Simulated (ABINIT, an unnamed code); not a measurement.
# TaC (Fm-3m): phonons by linear response, part 3 of 4

How does TaC (Fm-3m) vibrate, and is this structure a minimum?

ABINIT 10.8.3; DFT PBE, scalar-relativistic, plane waves, PseudoDojo norm-conserving pseudopotentials.

So far. Step 4 (Self-consistent run for the response): The cell stands at -0.28 GPa: the relaxation ran with a smoothed and higher cutoff, and the difference is a stress of the finite basis. Step 5 (Linear response at Γ): The acoustic modes at Γ come out as far as 3.0 cm⁻¹ from zero, where they should vanish, a small numerical error. The relaxed cell has a = 4.475 Å (conventional setting).

The database entry behind the starting cell differs from later determinations by our own check (0.1 to 0.3 % short, probably kX units), so it need not match the best structure at ambient conditions.

**7. Interpolated phonon bands**

anaddb transforms the dynamical matrices to force constants and back along the path; points of the mesh come back as solved, but for the sum rule and, in polar crystals, the LO-TO term at Γ; the rest is interpolation.

The input, anaddb.abi:

```
ddb_filepath "all_DDB"
output_file "anaddb.abo"
outdata_prefix "anaddb"
ifcflag 1
ngqpt 2 2 2
nqshft 1
q1shft 0.0 0.0 0.0
asr 1
chneut 0
dipdip 0
dipquad 0
quadquad 0
enunit 0
eivec 0
nph1l 62
qph1l 
    0.0 0.0 0.0 1.0
    0.05 0.0 0.05 1.0
    0.1 0.0 0.1 1.0
    0.15 0.0 0.15 1.0
    0.2 0.0 0.2 1.0
    0.25 0.0 0.25 1.0
    0.3 0.0 0.3 1.0
    0.35 0.0 0.35 1.0
    0.4 0.0 0.4 1.0
    0.45 0.0 0.45 1.0
    0.5 0.0 0.5 1.0
    0.5125 0.025 0.5125 1.0
    0.525 0.05 0.525 1.0
    0.5375 0.075 0.5375 1.0
    0.55 0.1 0.55 1.0
    0.5625 0.125 0.5625 1.0
    0.575 0.15 0.575 1.0
    0.5875 0.175 0.5875 1.0
    0.6 0.2 0.6 1.0
    0.6125 0.225 0.6125 1.0
    0.625 0.25 0.625 1.0
    0.375 0.375 0.75 1.0
    0.3375 0.3375 0.675 1.0
    0.3 0.3 0.6 1.0
    0.2625 0.2625 0.525 1.0
    0.225 0.225 0.45 1.0
    0.1875 0.1875 0.375 1.0
    0.15 0.15 0.3 1.0
    0.1125 0.1125 0.225 1.0
    0.075 0.075 0.15 1.0
    0.0375 0.0375 0.075 1.0
    0.0 0.0 0.0 1.0
    0.05 0.05 0.05 1.0
    0.1 0.1 0.1 1.0
    0.15 0.15 0.15 1.0
    0.2 0.2 0.2 1.0
    0.25 0.25 0.25 1.0
    0.3 0.3 0.3 1.0
    0.35 0.35 0.35 1.0
    0.4 0.4 0.4 1.0
    0.45 0.45 0.45 1.0
    0.5 0.5 0.5 1.0
    0.5 0.475 0.525 1.0
    0.5 0.45 0.55 1.0
    0.5 0.425 0.575 1.0
    0.5 0.4 0.6 1.0
    0.5 0.375 0.625 1.0
    0.5 0.35 0.65 1.0
    0.5 0.325 0.675 1.0
    0.5 0.3 0.7 1.0
    0.5 0.275 0.725 1.0
    0.5 0.25 0.75 1.0
    0.5 0.225 0.725 1.0
    0.5 0.2 0.7 1.0
    0.5 0.175 0.675 1.0
    0.5 0.15 0.65 1.0
    0.5 0.125 0.625 1.0
    0.5 0.1 0.6 1.0
    0.5 0.075 0.575 1.0
    0.5 0.05 0.55 1.0
    0.5 0.025 0.525 1.0
    0.5 0.0 0.5 1.0
```

The input, mrgddb.in:

```
all_DDB
merged
3
dfpt_gammao_DDB
dfpt_qo_DS1_DDB
dfpt_qo_DS2_DDB
```

On the command line:

```bash
> mrgddb < mrgddb.in > mrgddb.log
> OMP_NUM_THREADS=1 anaddb anaddb.abi > anaddb.log
```

anaddb.abo, the main output file:

```text
[banners, grids, parts of the stress and lines that vanish by symmetry left out]
-outvars_anaddb: echo values of input variables ----------------------

 Flags :
[...]
Phonon wavevector (reduced coordinates) :  0.00000  0.00000  0.00000
 Phonon energies in Hartree :
[...]
Phonon frequencies in cm-1    :
-  0.000000E+00  0.000000E+00  0.000000E+00  5.415264E+02  5.415264E+02
-  5.415264E+02
[...]
Phonon wavevector (reduced coordinates) :  0.05000  0.00000  0.05000
 Phonon energies in Hartree :
[...]
Phonon frequencies in cm-1    :
-  1.696854E+01  1.696854E+01  3.472536E+01  5.443093E+02  5.443093E+02
-  5.445996E+02
[...]
Phonon wavevector (reduced coordinates) :  0.10000  0.00000  0.10000
 Phonon energies in Hartree :
[...]
Phonon frequencies in cm-1    :
-  3.373830E+01  3.373830E+01  6.656124E+01  5.518342E+02  5.518342E+02
-  5.532125E+02
[...]
Phonon wavevector (reduced coordinates) :  0.15000  0.00000  0.15000
 Phonon energies in Hartree :
[...]
Phonon frequencies in cm-1    :
-  5.067085E+01  5.067085E+01  9.375128E+01  5.619283E+02  5.619283E+02
-  5.656277E+02
[...]
Phonon wavevector (reduced coordinates) :  0.20000  0.00000  0.20000
 Phonon energies in Hartree :
[...]
Phonon frequencies in cm-1    :
-  6.840631E+01  6.840631E+01  1.160166E+02  5.718544E+02  5.718544E+02
-  5.793606E+02
  Phonon wavevector (reduced coordinates) :  0.25000  0.00000  0.25000
 Phonon energies in Hartree :
[...]
Phonon frequencies in cm-1    :
-  8.705496E+01  8.705496E+01  1.339994E+02  5.792624E+02  5.792624E+02
-  5.919295E+02
  Phonon wavevector (reduced coordinates) :  0.30000  0.00000  0.30000
 Phonon energies in Hartree :
[...]
Phonon frequencies in cm-1    :
-  1.057752E+02  1.057752E+02  1.484239E+02  5.829216E+02  5.829216E+02
-  6.016313E+02
  Phonon wavevector (reduced coordinates) :  0.35000  0.00000  0.35000
 Phonon energies in Hartree :
[...]
Phonon frequencies in cm-1    :
-  1.229989E+02  1.229989E+02  1.596361E+02  5.830026E+02  5.830026E+02
-  6.079224E+02
  Phonon wavevector (reduced coordinates) :  0.40000  0.00000  0.40000
 Phonon energies in Hartree :
[...]
Phonon frequencies in cm-1    :
-  1.369313E+02  1.369313E+02  1.676588E+02  5.808686E+02  5.808686E+02
-  6.112768E+02
  Phonon wavevector (reduced coordinates) :  0.45000  0.00000  0.45000
 Phonon energies in Hartree :
[...]
Phonon frequencies in cm-1    :
-  1.459976E+02  1.459976E+02  1.724515E+02  5.784554E+02  5.784554E+02
-  6.126811E+02
  Phonon wavevector (reduced coordinates) :  0.50000  0.00000  0.50000
 Phonon energies in Hartree :
[...]
Phonon frequencies in cm-1    :
-  1.491427E+02  1.491427E+02  1.740391E+02  5.774321E+02  5.774321E+02
-  6.130313E+02
  Phonon wavevector (reduced coordinates) :  0.51250  0.02500  0.51250
 Phonon energies in Hartree :
[...]
Phonon frequencies in cm-1    :
-  1.490230E+02  1.491507E+02  1.737838E+02  5.775955E+02  5.778294E+02
-  6.131643E+02
  Phonon wavevector (reduced coordinates) :  0.52500  0.05000  0.52500
 Phonon energies in Hartree :
[...]
Phonon frequencies in cm-1    :
-  1.486637E+02  1.491705E+02  1.730202E+02  5.780806E+02  5.790095E+02
-  6.135578E+02
  Phonon wavevector (reduced coordinates) :  0.53750  0.07500  0.53750
 Phonon energies in Hartree :
[...]
Phonon frequencies in cm-1    :
-  1.480645E+02  1.491896E+02  1.717551E+02  5.788719E+02  5.809371E+02
-  6.141952E+02
[...]
Phonon wavevector (reduced coordinates) :  0.50000  0.47500  0.52500
 Phonon energies in Hartree :
[...]
Phonon frequencies in cm-1    :
-  8.402749E+01  8.427719E+01  1.234188E+02  6.132918E+02  6.139305E+02
-  6.650266E+02
  Phonon wavevector (reduced coordinates) :  0.50000  0.45000  0.55000
 Phonon energies in Hartree :
[...]
Phonon frequencies in cm-1    :
-  8.942897E+01  9.031433E+01  1.257704E+02  6.115328E+02  6.140110E+02
-  6.618208E+02
  Phonon wavevector (reduced coordinates) :  0.50000  0.42500  0.57500
 Phonon energies in Hartree :
[...]
Phonon frequencies in cm-1    :
-  9.728670E+01  9.894775E+01  1.293110E+02  6.088423E+02  6.141377E+02
-  6.567474E+02
  Phonon wavevector (reduced coordinates) :  0.50000  0.40000  0.60000
 Phonon energies in Hartree :
[...]
Phonon frequencies in cm-1    :
-  1.064454E+02  1.087916E+02  1.335633E+02  6.055555E+02  6.142998E+02
-  6.501968E+02
  Phonon wavevector (reduced coordinates) :  0.50000  0.37500  0.62500
 Phonon energies in Hartree :
[...]
Phonon frequencies in cm-1    :
-  1.158895E+02  1.186729E+02  1.379966E+02  6.020878E+02  6.144826E+02
-  6.426880E+02
  Phonon wavevector (reduced coordinates) :  0.50000  0.35000  0.65000
 Phonon energies in Hartree :
[...]
Phonon frequencies in cm-1    :
-  1.248281E+02  1.277084E+02  1.420946E+02  5.988793E+02  6.146687E+02
-  6.348441E+02
[...]
Phonon wavevector (reduced coordinates) :  0.50000  0.02500  0.52500
 Phonon energies in Hartree :
[...]
Phonon frequencies in cm-1    :
-  1.489134E+02  1.491508E+02  1.735308E+02  5.778254E+02  5.781551E+02
-  6.132947E+02
  Phonon wavevector (reduced coordinates) :  0.50000  0.00000  0.50000
 Phonon energies in Hartree :
[...]
Phonon frequencies in cm-1    :
-  1.491427E+02  1.491427E+02  1.740391E+02  5.774321E+02  5.774321E+02
-  6.130313E+02
-
```

This step gave:

| Quantity | Value |
| --- | --- |
| lowest frequency on the path | 0 cm⁻¹ |

Anaddb. Phonon branches along the path, in cm⁻¹:

```
    point  branch 1  branch 2  branch 3  branch 4  branch 5  branch 6
        Γ         0         0         0       542       542       542
  halfway        87        87       134       579       579       592
        X       149       149       174       577       577       613
  halfway       146       149       168       581       587       616
        U       137       148       150       590       608       622
jump to K       137       148       150       590       608       622
  halfway        75        93       117       582       597       613
        Γ         0         0         0       542       542       542
  halfway        71        71        99       577       577       605
        L        82        82       123       614       614       666
  halfway       116       119       138       602       614       643
        W       146       146       148       594       615       615
  halfway       145       149       163       586       593       618
        X       149       149       174       577       577       613
```

The phonon branches as a text plot (rows in cm⁻¹):

```
    652 |                                     *********
    624 |         ***************            *  *****************
    597 |      ***     ***********         *****    ***********
    569 |   ****  ******        *****     ***                  **
    541 |***                        ******
    513 |
    486 |
    458 |
    430 |
    402 |
    375 |
    347 |
    319 |
    291 |
    264 |
    236 |
    208 |
    180 |         ******                                       **
    153 |       **  *********                          **********
    125 |    *** ***      *******             ***********
     97 |   *  **            *******       ***    ****
     69 |  * **                 *****     ********
     42 | ***                     ****   **
     14 |**                          ****
         Γ           X  U|K            Γ         L        W     X
```

All branches are real along the path.

**8. Sums over the zone**

Sums over the zone need many more wavevectors than were solved, so the interpolation is sampled on a dense mesh.

The input, anaddb.abi:

```
ddb_filepath "all_DDB"
output_file "anaddb.abo"
outdata_prefix "anaddb"
ifcflag 1
ngqpt 2 2 2
nqshft 1
q1shft 0.0 0.0 0.0
asr 1
chneut 0
dipdip 0
dipquad 0
quadquad 0
prtdos 2
ng2qpt 17 17 17
dosdeltae 4.5563e-06
ntemper 11
temperinc 100.0
tempermin 0.0
```

On the command line:

```bash
> OMP_NUM_THREADS=1 anaddb anaddb.abi > anaddb.log
```

anaddb.abo, the main output file:

```text
-outvars_anaddb: echo values of input variables ----------------------

 Flags :
     ifcflag         1
 Miscellaneous information :
         asr         1
      chneut         0
 Interatomic Force Constants Inputs :
      dipdip         0
     dipquad         0
    quadquad         0
      ifcana         0
      ifcout         0
 Description of grid 1 :
        brav         1
       ngqpt         2         2         2
      nqshft         1
      q1shft
                     0.00000000E+00  0.00000000E+00  0.00000000E+00
 Phonon DOS information :
   dosdeltae  4.55630000E-06
    dossmear  4.55633525E-06
 Description of grid 2 (Fourier interp. or BZ sampling):
      ng2qpt        17        17        17
      ngrids         4
      q2shft         0.00000000E+00  0.00000000E+00  0.00000000E+00

================================================================================

 read the DDB information and perform some checks

  ==== Info on the Cryst% object ====
 Real(R)+Recip(G) space primitive vectors, cartesian coordinates (Bohr,Bohr^-1):
 R(1)=  0.0000000  4.2282406  4.2282406  G(1)= -0.1182525  0.1182525  0.1182525
 R(2)=  4.2282406  0.0000000  4.2282406  G(2)=  0.1182525 -0.1182525  0.1182525
 R(3)=  4.2282406  4.2282406  0.0000000  G(3)=  0.1182525  0.1182525 -0.1182525
 Unit cell volume ucvol=  1.5118512E+02 bohr^3
 Angles (23,13,12)=  6.00000000E+01  6.00000000E+01  6.00000000E+01 degrees
 Time-reversal symmetry is present
 Reduced atomic positions [iatom, xred, symbol]:
    1)    0.0000000  0.0000000  0.0000000  Ta
    2)    0.5000000  0.5000000  0.5000000   C

 DDB file with 3 blocks has been read.

================================================================================

 Calculation of the interatomic forces

       Homogeneous q point set in the B.Z.
 Grid q points  :        8
  1)   0.00000000E+00  0.00000000E+00  0.00000000E+00
  2)   5.00000000E-01  0.00000000E+00  0.00000000E+00
  3)   0.00000000E+00  5.00000000E-01  0.00000000E+00
  4)   5.00000000E-01  5.00000000E-01  0.00000000E+00
  5)   0.00000000E+00  0.00000000E+00  5.00000000E-01
  6)   5.00000000E-01  0.00000000E+00  5.00000000E-01
  7)   0.00000000E+00  5.00000000E-01  5.00000000E-01
  8)   5.00000000E-01  5.00000000E-01  5.00000000E-01

 The interatomic forces have been obtained

================================================================================

 Calculation of phonon density of states

 Average speed of sound partial sums:     0.1282287460E-02 (at units)
-                                   =           2.8052 [km/s]

 Debye frequency from partial sums:     0.9382085115E-03 (Ha)
-                                 =     0.6173115457E+01 (THz)
-Debye temperature from partial sums:     0.2962628160E+03 (K)

 Average speed of sound:     0.1597931976E-02 (at units)
-                      =           3.4958 [km/s]

 Debye frequency from DOS:     0.1169155457E-02 (Ha)
-                        =     0.7692673359E+01 (THz)
-Debye temperature from DOS:     0.3691900933E+03 (K)

-
```

Read from the output:

| Item | Value |
| --- | --- |
| share of modes beyond 3i cm⁻¹ on the dense interpolated mesh | 0 |

The phonon density of states has structure finer than the step of the table below, so its rows give means over 25 cm⁻¹, whole bins alone (the curve runs from -30 to 694 cm⁻¹). Peaks (cm⁻¹: height): 142.0: 0.0554, 594.0: 0.0717, 614.0: 0.0696.

Tetrahedra. Table of phonon density of states by wavenumber; means over each step:

```
wavenumber (cm⁻¹)  phonon density of states (1/cm⁻¹/cell)
                0                                  9.0e-6
               25                                  6.2e-4
               50                                 0.00357
               75                                  0.0131
              100                                  0.0274
              125                                  0.0420
              150                                  0.0313
              175                                 0.00206
              200                                       0
              225                                       0
              250                                       0
              275                                       0
              300                                       0
              325                                       0
              350                                       0
              375                                       0
              400                                       0
              425                                       0
              450                                       0
              475                                       0
              500                                       0
              525                                       0
              550                                 0.00288
              575                                  0.0189
              600                                  0.0553
              625                                  0.0348
              650                                 0.00808
              675                                  2.4e-4
```

(Continued in part 4 of 4.)

[Host names and launcher messages were left out of these logs when they were recorded.]

[Logs are printed without paths, hosts, clocks, repeated set-up lines and the standing remarks that a program may print on its own settings, such as how far it seeks lower states.]

[Hosts, paths, dates, database ids (printed as entryN), source tags and the programs' standing remarks are cut or masked in the printed files.]
